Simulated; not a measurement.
## CsLiSO4 (Pnma) (448 atoms): a reference run and its variants

The cell holds 448 atoms: 64 Cs, 64 Li, 64 S and 256 O. Cell: a = 17.617 Å, b = 21.797 Å, c = 18.889 Å, α = 90.0°, β = 90.0°, γ = 90.0°. It derives from CsLiSO4 (Pnma), repeated 2×4×2. CsLiSO4, space group Pnma, structure from the Crystallography Open Database, 2 x 4 x 2 conventional cells; every coordinate displaced by a Gaussian of 0.06 Å.

Geometry: as built.

Reference run: Kohn-Sham DFT, PBE, PAW (set soft_2), plane waves, cutoff 420 eV, Γ point, fixed occupations.

* r.m.s. force component: 5.352 eV/Å
* pressure: 14.12 GPa
* gap (highest filled to lowest empty level): 3.463 eV
* SCF cycles: 11
* time: 8.7 s on 1 × NVIDIA GB200 with 32 threads of Arm Neoverse V2, shared host

Q: Estimate how much each variant changes the results, and its time and memory.
- functional HSE06
- functional r2SCAN (500 eV)
- functional LDA
- functional HSE06, support functions
- functional PBEsol
- crystal.symmetry.detect = false

Differences are against the plane-wave reference (Kohn-Sham DFT, PBE, PAW (set soft_2), plane waves), whose r.m.s. force component is 5.35 eV/Å. Times are for 1 × NVIDIA GB200 with 32 threads of Arm Neoverse V2, shared host. The reference's time includes grids, which some other runs skip.

```tsv
run	Δ force, r.m.s. (meV/Å)	share of r.m.s. force (%)	Δ pressure (GPa)	Δ gap (eV)	cycles	time	host memory (GiB)
reference	-	-	-	-	11	8.7 s	3.3
functional HSE06	481	9.00	-3.62	1.73	21	5.6 min	63
functional r2SCAN (500 eV)	311	5.81	-3.32	0.551	11	13 s	4.0
functional LDA	336	6.28	-5.86	-0.184	11	7.7 s	3.4
functional HSE06, support functions	486	9.08	-3.64	1.73	14	51 s	6.7
functional PBEsol	127	2.38	-2.41	-0.0671	11	8.1 s	3.4
crystal.symmetry.detect = false	0	0	0	0	11	7.8 s	3.4
```

Among the changes of functional, dispersion, potentials or spin set against this reference that can be judged, functional HSE06 moves the forces most, by 481 meV/Å r.m.s. (9.0 %). Left aside, for changing more than the model or being in doubt: functional HSE06, support functions (486 meV/Å). The setting crystal.symmetry.detect = false changes forces by 0 meV/Å r.m.s. The gap changes by +1.73 eV with HSE06. 

[Logs are printed without paths, hosts, clocks, repeated set-up lines and the standing remarks that a program may print on its own settings, such as how far it seeks lower states.]

[Hosts, paths, dates, database ids (printed as entryN), source tags and the programs' standing remarks are cut or masked in the printed files.]
